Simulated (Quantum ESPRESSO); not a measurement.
# Monolayer MgWBr4O: surface electronic structure, part 4 of 7

How far below the vacuum do the levels of monolayer MgWBr4O lie, and where along the normal do they sit?

Quantum ESPRESSO 7.5; DFT, PBE, plane waves, ultrasoft GBRV pseudopotentials, scalar-relativistic.

So far, work function, upper face (eV): step 5 (planar potential and vacuum level) 4.59.

**6. Projected DOS and spectra**

projwfc.x splits the states by atom and shell, which the spectra need, since each shell has its own cross section.

projwfc.in reads:

```
&projwfc
  prefix = 'pes'
  outdir = './tmp'
  filpdos = 'pes'
  ngauss = 0
  degauss = 0.00882
  DeltaE = 0.05
  Emin = -31.08
  Emax = 10.92
/
```

Command:

```bash
> OMP_NUM_THREADS=1 mpirun -n 4 projwfc.x -in projwfc.in > projwfc.out
```

Output:

```text
[banner, memory and clock lines left out]
Program PROJWFC v.7.5 starts

          URL

     ./tmp/pes.save/

     IMPORTANT: XC functional enforced from input :
     Exchange-correlation= PBE
                           (   1   4   3   4   0   0   0)
     Any further DFT definition will be discarded
     Please, verify this is what you really want

     negative rho (up, down):  6.711E-02 0.000E+00

     Adding external electric field

     Computed dipole along edir(3) :
        Dipole                0.0734 Ry au,          0.1866 Debye
        Dipole field          0.0003 Ry au,

        Potential amp.       -0.0188 Ry
        Total length         35.3268 bohr

     Gaussian broadening (read from input): ngauss,degauss=   0    0.008820

     Calling projwave ....
     one sub-group per band group will be used

     linear algebra parallelized on   4 procs

  Problem Sizes
  natomwfc =           38
  nx       =           19
  nbnd     =           41
  nkstot   =           34
  npwx     =         3752
  nkb      =          130

     Atomic states used for projection
     (read from pseudopotential files):

     state #   1: atom   1 (Br ), wfc  1 (l=0 m= 1)
     state #   2: atom   1 (Br ), wfc  2 (l=1 m= 1)
     state #   3: atom   1 (Br ), wfc  2 (l=1 m= 2)
     state #   4: atom   1 (Br ), wfc  2 (l=1 m= 3)
     state #   5: atom   2 (Br ), wfc  1 (l=0 m= 1)
     state #   6: atom   2 (Br ), wfc  2 (l=1 m= 1)
     state #   7: atom   2 (Br ), wfc  2 (l=1 m= 2)
     state #   8: atom   2 (Br ), wfc  2 (l=1 m= 3)
     state #   9: atom   3 (Mg ), wfc  1 (l=0 m= 1)
     state #  10: atom   3 (Mg ), wfc  2 (l=1 m= 1)
     state #  11: atom   3 (Mg ), wfc  2 (l=1 m= 2)
     state #  12: atom   3 (Mg ), wfc  2 (l=1 m= 3)
     state #  13: atom   3 (Mg ), wfc  3 (l=0 m= 1)
     state #  14: atom   4 (O  ), wfc  1 (l=0 m= 1)
     state #  15: atom   4 (O  ), wfc  2 (l=1 m= 1)
     state #  16: atom   4 (O  ), wfc  2 (l=1 m= 2)
     state #  17: atom   4 (O  ), wfc  2 (l=1 m= 3)
     state #  18: atom   5 (W  ), wfc  1 (l=0 m= 1)
     state #  19: atom   5 (W  ), wfc  2 (l=1 m= 1)
     state #  20: atom   5 (W  ), wfc  2 (l=1 m= 2)
     state #  21: atom   5 (W  ), wfc  2 (l=1 m= 3)
     state #  22: atom   5 (W  ), wfc  3 (l=2 m= 1)
     state #  23: atom   5 (W  ), wfc  3 (l=2 m= 2)
     state #  24: atom   5 (W  ), wfc  3 (l=2 m= 3)
     state #  25: atom   5 (W  ), wfc  3 (l=2 m= 4)
     state #  26: atom   5 (W  ), wfc  3 (l=2 m= 5)
     state #  27: atom   5 (W  ), wfc  4 (l=0 m= 1)
     state #  28: atom   5 (W  ), wfc  5 (l=1 m= 1)
     state #  29: atom   5 (W  ), wfc  5 (l=1 m= 2)
     state #  30: atom   5 (W  ), wfc  5 (l=1 m= 3)
     state #  31: atom   6 (Br ), wfc  1 (l=0 m= 1)
     state #  32: atom   6 (Br ), wfc  2 (l=1 m= 1)
     state #  33: atom   6 (Br ), wfc  2 (l=1 m= 2)
     state #  34: atom   6 (Br ), wfc  2 (l=1 m= 3)
     state #  35: atom   7 (Br ), wfc  1 (l=0 m= 1)
     state #  36: atom   7 (Br ), wfc  2 (l=1 m= 1)
     state #  37: atom   7 (Br ), wfc  2 (l=1 m= 2)
     state #  38: atom   7 (Br ), wfc  2 (l=1 m= 3)

 k =   0.0000000000  0.0000000000  0.0000000000
==== e(   1) =   -77.98391 eV ====
     psi = 0.990*[#   9]+0.004*[#  29]+0.001*[#  27]
    |psi|^2 = 1.000
==== e(   2) =   -76.48712 eV ====
     psi = 0.988*[#  18]+0.003*[#  13]+0.002*[#  14]+0.002*[#  36]+0.001*[#   7]

    |psi|^2 = 1.000
==== e(   3) =   -44.75676 eV ====
     psi = 0.993*[#  10]+0.006*[#  11]
    |psi|^2 = 1.000
==== e(   4) =   -44.75667 eV ====
     psi = 0.925*[#  12]+0.075*[#  11]
    |psi|^2 = 1.000
==== e(   5) =   -44.73960 eV ====
     psi = 0.918*[#  11]+0.074*[#  12]+0.006*[#  10]
    |psi|^2 = 1.000
==== e(   6) =   -41.09578 eV ====
     psi = 0.882*[#  21]+0.071*[#  20]+0.033*[#  17]+0.009*[#  30]+0.003*[#  16]

    |psi|^2 = 1.000
==== e(   7) =   -40.65804 eV ====
     psi = 0.688*[#  19]+0.277*[#  20]+0.022*[#  21]+0.004*[#  36]+0.002*[#  35]
          +0.001*[#  15]+0.001*[#   2]+0.001*[#  37]
    |psi|^2 = 1.000
==== e(   8) =   -40.41183 eV ====
     psi = 0.638*[#  20]+0.301*[#  19]+0.052*[#  21]+0.002*[#   7]+0.002*[#  33]
          +0.002*[#  16]+0.001*[#   6]
    |psi|^2 = 1.000
==== e(   9) =   -21.83771 eV ====
     psi = 0.743*[#  14]+0.099*[#  27]+0.073*[#  25]+0.035*[#  22]+0.028*[#  26]
          +0.009*[#  13]+0.003*[#  18]+0.002*[#  29]+0.001*[#  28]
    |psi|^2 = 0.998
==== e(  10) =   -17.37986 eV ====
     psi = 0.450*[#  31]+0.276*[#   1]+0.094*[#  13]+0.060*[#   5]+0.041*[#  27]
          +0.022*[#  35]+0.018*[#  29]+0.014*[#  25]+0.009*[#  14]+0.006*[#  26]
          +0.002*[#  22]+0.001*[#  30]+0.001*[#  32]+0.001*[#   2]
    |psi|^2 = 1.000
==== e(  11) =   -17.05752 eV ====
     psi = 0.520*[#   1]+0.371*[#  31]+0.079*[#  28]+0.013*[#  23]+0.006*[#   5]
          +0.005*[#  22]+0.001*[#  24]
    |psi|^2 = 0.999
==== e(  12) =   -16.66073 eV ====
     psi = 0.760*[#   5]+0.086*[#  29]+0.067*[#   1]+0.025*[#  31]+0.015*[#  35]
          +0.010*[#  23]+0.010*[#  27]+0.007*[#  28]+0.007*[#  30]+0.004*[#  13]
          +0.003*[#  25]+0.001*[#  26]
    |psi|^2 = 0.999
==== e(  13) =   -16.44029 eV ====
     psi = 0.804*[#  35]+0.072*[#  28]+0.030*[#   5]+0.024*[#  23]+0.019*[#  29]
          +0.016*[#  27]+0.015*[#  31]+0.013*[#  22]+0.002*[#  24]+0.002*[#  30]
          +0.001*[#  19]
    |psi|^2 = 0.999
==== e(  14) =    -7.71626 eV ====
     psi = 0.303*[#  16]+0.184*[#   2]+0.122*[#  32]+0.058*[#  29]+0.049*[#  25]
          +0.046*[#  13]+0.032*[#   1]+0.030*[#  33]+0.029*[#  15]+0.026*[#  31]
          +0.025*[#  17]+0.021*[#  23]+0.019*[#  26]+0.016*[#  27]+0.005*[#  36]
          +0.005*[#  30]+0.004*[#   7]+0.003*[#  28]+0.003*[#   9]+0.003*[#  20]
          +0.002*[#  34]+0.002*[#  37]+0.002*[#   6]+0.002*[#  24]
    |psi|^2 = 0.991
==== e(  15) =    -7.17089 eV ====
     psi = 0.346*[#   7]+0.166*[#   3]+0.080*[#  27]+0.061*[#  13]+0.060*[#  15]
          +0.053*[#  22]+0.051*[#  33]+0.028*[#   8]+0.023*[#  37]+0.019*[#  36]
          +0.013*[#   4]+0.013*[#  23]+0.012*[#  28]+0.012*[#  16]+0.012*[#  25]
          +0.010*[#  32]+0.006*[#   6]+0.005*[#   2]+0.004*[#  26]+0.004*[#  34]
          +0.003*[#  35]+0.002*[#   5]+0.002*[#  38]+0.001*[#  29]
    |psi|^2 = 0.993
==== e(  16) =    -6.93921 eV ====
     psi = 0.669*[#  17]+0.063*[#  26]+0.054*[#  16]+0.053*[#  24]+0.043*[#  30]
          +0.035*[#   4]+0.024*[#  25]+0.020*[#  21]+0.019*[#  34]+0.004*[#  23]
          +0.003*[#  29]+0.003*[#   3]+0.002*[#  20]+0.002*[#  33]
    |psi|^2 = 0.996
[...]
psi = 0.422*[#  15]+0.246*[#  33]+0.054*[#  23]+0.048*[#  37]+0.043*[#  28]
[...]
+0.002*[#  32]+0.002*[#   3]+0.002*[#   7]+0.001*[#  14]
[...]
+0.002*[#  30]+0.002*[#  36]+0.002*[#   1]+0.001*[#  29]
[...]
+0.002*[#   5]+0.002*[#  15]+0.002*[#  35]
[...]
+0.001*[#   8]
[...]
+0.001*[#  13]
[...]
k =  -0.0030082814  0.4844835233  0.0000000000
[...]
psi = 0.989*[#   9]+0.003*[#  30]+0.003*[#  29]
[...]
+0.001*[#   7]
[...]
psi = 0.924*[#  12]+0.075*[#  11]
[...]
psi = 0.993*[#  10]+0.006*[#  11]
[...]
psi = 0.918*[#  11]+0.074*[#  12]+0.006*[#  10]
[...]
+0.001*[#  27]
[...]
+0.001*[#   6]
[...]
+0.005*[#  26]+0.002*[#  22]+0.002*[#  32]+0.002*[#   2]
[...]
+0.005*[#  22]+0.001*[#  24]+0.001*[#  29]
[...]
+0.003*[#   5]+0.002*[#  34]+0.001*[#  21]
[...]
+0.004*[#  38]+0.002*[#  35]+0.001*[#  25]+0.001*[#  19]
[...]
+0.002*[#  27]+0.002*[#  35]+0.001*[#  14]+0.001*[#  20]
[...]
+0.002*[#  26]+0.002*[#  28]+0.001*[#  25]
[...]
+0.004*[#  28]+0.002*[#  25]+0.001*[#  13]+0.001*[#  17]
[...]
k =  -0.0045124220  0.7267252849  0.0000000000
[...]
psi = 0.990*[#   9]+0.004*[#  30]+0.001*[#  13]
[...]
psi = 0.923*[#  12]+0.075*[#  11]
[...]
psi = 0.993*[#  10]+0.006*[#  11]
[...]
psi = 0.918*[#  11]+0.074*[#  12]+0.006*[#  10]
[...]
k =   0.0060165627 -0.9689670466  0.0000000000
[...]
psi = 0.990*[#   9]+0.005*[#  30]+0.001*[#  13]
[...]
psi = 0.923*[#  12]+0.075*[#  11]
[...]
psi = 0.993*[#  10]+0.006*[#  11]
[...]
psi = 0.918*[#  11]+0.074*[#  12]+0.006*[#  10]
[...]
psi = 0.899*[#  21]+0.073*[#  20]+0.023*[#  14]+0.003*[#  30]
[...]
k =   0.1262860170 -0.2067248781  0.0000000000
[...]
psi = 0.990*[#   9]+0.004*[#  29]+0.001*[#  30]+0.001*[#  27]
[...]
psi = 0.923*[#  12]+0.075*[#  11]+0.002*[#  10]
[...]
psi = 0.991*[#  10]+0.006*[#  11]+0.002*[#  12]
[...]
psi = 0.918*[#  11]+0.074*[#  12]+0.006*[#  10]
[...]
k =   0.1247818763  0.0355168835  0.0000000000
[...]
psi = 0.989*[#   9]+0.005*[#  29]+0.001*[#  27]
[...]
psi = 0.993*[#  10]+0.006*[#  11]
[...]
psi = 0.925*[#  12]+0.075*[#  11]
[...]
psi = 0.918*[#  11]+0.074*[#  12]+0.006*[#  10]
[...]
+0.002*[#  17]+0.001*[#   3]+0.001*[#   6]+0.001*[#  23]
[...]
k =   0.1232777356  0.2777586452  0.0000000000
[...]
psi = 0.988*[#   9]+0.005*[#  29]+0.002*[#  30]
[...]
[... cut ...]
[...]
+0.006*[#  27]+0.003*[#   4]+0.003*[#   8]+0.002*[#  28]
[...]
k =   0.3818663323 -1.1046581577  0.0000000000
[...]
psi = 0.988*[#   9]+0.004*[#  29]+0.004*[#  30]+0.001*[#  13]
[...]
psi = 0.923*[#  12]+0.075*[#  11]
[...]
psi = 0.993*[#  10]+0.006*[#  11]
[...]
psi = 0.918*[#  11]+0.074*[#  12]+0.006*[#  10]
[...]
+0.002*[#  20]+0.002*[#  17]
[...]
+0.004*[#  28]+0.002*[#  26]
[...]
+0.001*[#  31]+0.001*[#  19]
[...]
+0.001*[#  30]
[...]
+0.002*[#  26]+0.002*[#   3]+0.001*[#  17]+0.001*[#   1]
[...]
+0.003*[#   1]+0.003*[#  24]+0.002*[#  14]
[...]
+0.001*[#  17]
[...]
+0.001*[#  24]+0.001*[#  30]
[...]
+0.002*[#  23]+0.002*[#   6]+0.002*[#  17]
[...]
+0.001*[#  25]+0.001*[#  24]+0.001*[#  29]
[...]
+0.001*[#  34]+0.001*[#   5]+0.001*[#  29]
[...]
+0.001*[#   4]+0.001*[#  34]
[...]
+0.003*[#  29]+0.002*[#  34]+0.001*[#   2]
[...]
+0.002*[#   9]+0.001*[#  31]+0.001*[#  30]
[...]
+0.001*[#   9]
[...]
+0.001*[#  28]+0.001*[#  33]+0.001*[#  37]
[...]
+0.002*[#  27]+0.001*[#  26]+0.001*[#   1]+0.001*[#  25]
[...]
+0.001*[#  16]+0.001*[#  22]+0.001*[#  27]+0.001*[#  36]
[...]
+0.002*[#  27]+0.001*[#  34]+0.001*[#   5]
[...]
+0.001*[#   1]+0.001*[#   2]+0.001*[#  23]+0.001*[#  34]
[...]
+0.001*[#  35]+0.001*[#  14]+0.001*[#   2]+0.001*[#  27]
[...]
k =   0.3803621916 -0.8624163961  0.0000000000
[...]
psi = 0.990*[#   9]+0.003*[#  30]+0.001*[#  13]+0.001*[#  29]
[...]
+0.001*[#  16]
[...]
psi = 0.923*[#  12]+0.075*[#  11]
[...]
psi = 0.993*[#  10]+0.006*[#  11]
[...]
psi = 0.918*[#  11]+0.074*[#  12]+0.006*[#  10]
[...]
psi = 0.899*[#  21]+0.073*[#  20]+0.023*[#  14]+0.003*[#  30]
[...]
+0.001*[#   2]+0.001*[#  37]
[...]
+0.001*[#   6]
[...]
|psi|^2 = 0.998
==== e(  10) =   -17.14054 eV ====
     psi = 0.532*[#  31]+0.316*[#   1]+0.048*[#  27]+0.030*[#  29]+0.029*[#   5]
[...]
+0.002*[#  17]+0.002*[#  30]
    |psi|^2 = 0.999
==== e(  11) =   -16.86794 eV ====
     psi = 0.572*[#   1]+0.364*[#  31]+0.035*[#  28]+0.015*[#  23]+0.004*[#  22]
          +0.002*[#  35]+0.002*[#  29]+0.001*[#  24]+0.001*[#   5]
    |psi|^2 = 0.999
==== e(  12) =   -16.56146 eV ====
     psi = 0.814*[#   5]+0.054*[#  29]+0.036*[#  35]+0.027*[#   1]+0.017*[#  27]
          +0.014*[#  31]+0.013*[#  13]+0.007*[#  23]+0.004*[#  25]+0.004*[#  30]
          +0.004*[#  28]+0.002*[#  26]
    |psi|^2 = 0.999
==== e(  13) =   -16.29082 eV ====
     psi = 0.824*[#  35]+0.056*[#  28]+0.050*[#   5]+0.021*[#  23]+0.012*[#  27]
          +0.011*[#  22]+0.008*[#  29]+0.007*[#   1]+0.004*[#  31]+0.002*[#  24]
          +0.001*[#  19]
    |psi|^2 = 0.999
==== e(  14) =   -10.20150 eV ====
     psi = 0.612*[#  17]+0.122*[#  25]+0.077*[#  27]+0.064*[#  22]+0.049*[#  16]
          +0.048*[#  26]+0.007*[#  18]+0.004*[#   2]+0.002*[#   1]+0.002*[#  33]
          +0.001*[#   7]+0.001*[#  31]+0.001*[#  32]+0.001*[#  29]+0.001*[#  36]
          +0.001*[#   3]
    |psi|^2 = 0.998
==== e(  15) =    -8.31241 eV ====
     psi = 0.441*[#  16]+0.166*[#  26]+0.078*[#  13]+0.076*[#  34]+0.073*[#  25]
          +0.059*[#   4]+0.034*[#  17]+0.019*[#   8]+0.011*[#  15]+0.010*[#  38]
          +0.009*[#  14]+0.004*[#  24]+0.003*[#  33]+0.003*[#   3]+0.003*[#   7]
          +0.001*[#   9]
    |psi|^2 = 0.994
==== e(  16) =    -7.77738 eV ====
     psi = 0.501*[#  15]+0.260*[#  24]+0.077*[#   4]+0.053*[#  34]+0.024*[#  38]
          +0.019*[#  23]+0.015*[#   8]+0.011*[#  16]+0.008*[#   3]+0.007*[#  26]
          +0.006*[#  33]+0.004*[#   7]+0.003*[#  37]+0.001*[#  25]+0.001*[#  30]

    |psi|^2 = 0.994
==== e(  17) =    -6.87799 eV ====
     psi = 0.164*[#   2]+0.141*[#   7]+0.105*[#  32]+0.095*[#  27]+0.093*[#  33]
```

The job ended after 4.6 s (4 MPI ranks of Intel Xeon Platinum 8375C at 2.90GHz (Ice Lake), shared host; 18 s of CPU time).

This step gave:

| Item | Value |
| --- | --- |
| zero of energy | Fermi level |
| share of occupied states in no projected shell | 0.0062 of the occupied states in the window |
| DOS at the Fermi level | 7.080 states/eV/cell |

The DOS has structure finer than the step of the table below, so its rows give means over 1 eV, whole bins alone (the curve runs from -22.6 to 5.12 eV). Peaks (eV: height): total -15.3: 7.71, -4.9: 9.05, -3.4: 11.9, -2.7: 11.4; Br 4p -4.9: 6.32, -3.4: 10.9, -2.7: 10.3, 2.1: 1.77; W 5d -4.9: 1.69, -0.1: 5.39, 1.6: 2.11, 2.1: 3.41; O 2p -7.8: 1.40, -7.0: 1.73, -6.6: 2.48, -5.8: 1.45; W 6p -19.7: 0.340, -15.3: 0.640, -4.0: 0.288, 4.7: 0.678.

* holds the states left over by the projection beside any projected weight of its own. The DOS by E, zero at the Fermi level; means over each step; 7 of 10 lines; values in states/eV/cell:

```csv
E (eV),total,Br 4p,W 5d,O 2p,W 6p,Mg 3s,W 6s
-22,0,0,0,0,0,0,0
-21,0.659,0.00154,0.0829,7.4e-4,0.0151,0.00491,0.0601
-20,1.21,0.00103,0.0682,0.00311,0.147,0.00597,0.0383
-19,0.136,4.1e-5,0.00174,1.7e-4,0.0233,5.5e-4,1.7e-4
-18,0,0,0,0,0,0,0
-17,0.00689,2.5e-5,1.4e-4,2.7e-6,2.8e-4,5.5e-4,2.5e-4
-16,5.41,0.0164,0.103,0.00348,0.307,0.0949,0.105
-15,2.59,0.00371,0.0777,6.3e-4,0.211,0.00766,0.0353
-14,0,0,0,0,0,0,0
-13,0,0,0,0,0,0,0
-12,0,0,0,0,0,0,0
-11,0,0,0,0,0,0,0
-10,1.4e-5,0,0,9.1e-6,0,0,1.2e-6
-9,0.742,0.0116,0.169,0.491,0.00616,0.00125,0.0559
-8,0.508,0.0161,0.112,0.334,0.0141,0.00508,0.0184
-7,2.45,0.491,0.464,1.22,0.0659,0.106,0.0240
-6,4.11,1.80,0.534,1.27,0.122,0.0748,0.189
-5,5.89,4.07,0.814,0.554,0.115,0.126,0.0489
-4,7.17,6.12,0.312,0.409,0.170,0.0357,0.0111
-3,8.67,7.80,0.288,0.438,0.0620,0.0145,0.00388
-2,0.455,0.408,0.0320,0.0104,9.2e-4,7.8e-4,5.8e-5
-1,0.00456,0.00106,0.00342,2.2e-5,5.2e-6,7.8e-6,0
0,3.72,0.795,2.69,0.0968,0.0226,0.0237,0.00155
1,1.41,0.108,1.00,0.236,0.0216,0.00533,4.5e-4
2,2.89,0.648,1.69,0.235,0.0184,0.0523,0.0255
3,2.53,0.530,0.612,0.0867,0.0607,0.491,0.309
4,2.51,0.332,0.125,0.0483,0.187,0.585,0.0690
```

Sums over each group's atoms; a table of it gives point samples, which can step over narrow peaks. DOS of the group against E, zero at the Fermi level; 7 of 14 lines; values in states/eV:

| E (eV) | inner group: W 5d | layer 1: Br 4p | inner group: Br 4p | layer 2: Br 4p | other layers: Br 4p | inner group: O 2p | inner group: W 6p |
| --- | --- | --- | --- | --- | --- | --- | --- |
| -22 | 0 | 0 | 0 | 0 | 0 | 0 | 0 |
| -20 | 0.0575 | 2.9e-4 | 2.0e-4 | 1.7e-4 | 1.8e-4 | 0.00248 | 0.0855 |
| -18 | 0 | 0 | 0 | 0 | 0 | 0 | 0 |
| -16 | 0.143 | 0.00930 | 0.00961 | 0.00250 | 0.00224 | 0.00571 | 0.352 |
| -14 | 0 | 0 | 0 | 0 | 0 | 0 | 0 |
| -12 | 0 | 0 | 0 | 0 | 0 | 0 | 0 |
| -10 | 0 | 0 | 0 | 0 | 0 | 0 | 0 |
| -8 | 0.140 | 0.0113 | 0.00536 | 0.00169 | 0.00192 | 0.421 | 0.0180 |
| -6 | 0.507 | 0.543 | 0.360 | 0.683 | 0.160 | 1.21 | 0.121 |
| -4 | 0.337 | 1.78 | 1.57 | 1.96 | 1.32 | 0.409 | 0.243 |
| -2 | 4.7e-5 | 2.4e-5 | 3.2e-5 | 1.5e-4 | 1.4e-4 | 4.7e-6 | 7.7e-7 |
| 0 | 4.19 | 0.145 | 0.205 | 0.270 | 0.677 | 0.0886 | 0.0232 |
| 2 | 2.28 | 0.149 | 0.313 | 0.319 | 0.248 | 0.202 | 0.0230 |
| 4 | 0.100 | 0.0822 | 0.119 | 0.102 | 0.0308 | 0.0458 | 0.177 |

Simulated valence spectra by photon energy, shown to 13 eV, since a deeper line would dwarf them at some energies; the 100 % can be that line's tail at the edge; this run's widths, added to any smearing of the DOS itself: Gaussian 0.45 eV, Lorentzian 0.1 eV. Table of intensity by binding energy, zero at the Fermi level; values in % of the maximum within 13 eV:

```
binding energy (eV)  21.2 eV  40.8 eV  250 eV  1486.7 eV  5950 eV
               -1.0    0.599     1.10   0.337      0.620    0.700
               -0.5     2.69     5.64    1.08       2.79     3.22
                0.0     37.2     81.2    12.9       38.7     44.9
                0.5     15.9     34.4    5.71       16.5     19.1
                1.0     1.55     2.60   0.965       1.60     1.77
                1.5     1.48     1.75    1.26       1.52     1.60
                2.0     4.65     4.25    4.29       4.86     5.01
                2.5     51.5     42.5    47.7       54.5     56.0
                3.0     78.7     67.9    78.1       79.2     79.5
                3.5     99.0     86.1    98.8       99.1     99.2
                4.0     76.8     70.8    75.7       77.2     78.4
                4.5     56.7     59.6    53.6       57.9     60.3
                5.0     65.7     89.1    57.4       66.5     71.8
                5.5     52.5     90.9    50.9       47.8     51.9
                6.0     41.2     87.6    42.6       34.2     37.8
                6.5     34.0     95.1    36.9       24.0     26.8
                7.0     25.3     77.2    26.9       16.8     18.6
                7.5     8.64     28.0    9.10       5.38     5.91
                8.0     6.83     24.1    7.39       3.78     4.22
                8.5     5.92     21.3    6.36       3.22     3.74
                9.0     8.05     29.4    8.54       4.30     5.06
                9.5     1.66     5.75    1.78      0.999     1.20
               10.0    0.331    0.875   0.396      0.304    0.393
               10.5    0.216    0.512   0.289      0.244    0.338
               11.0    0.165    0.371   0.251      0.225    0.334
               11.5        -    0.295   0.240      0.224    0.356
               12.0        -    0.249   0.247      0.240    0.407
               12.5        -    0.221   0.276      0.276    0.499
```

(Continued in part 5 of 7.)

[Logs are printed without paths, hosts, clocks, repeated set-up lines and the standing remarks that a program may print on its own settings, such as how far it seeks lower states.]

[Hosts, paths, dates, database ids (printed as entryN), source tags and the programs' standing remarks are cut or masked in the printed files.]

[Maps of the electrostatic potential energy from the unnamed code leave out the sawtooth potential of an applied field or a dipole correction, so their vacuum need not be flat; work functions include it.]
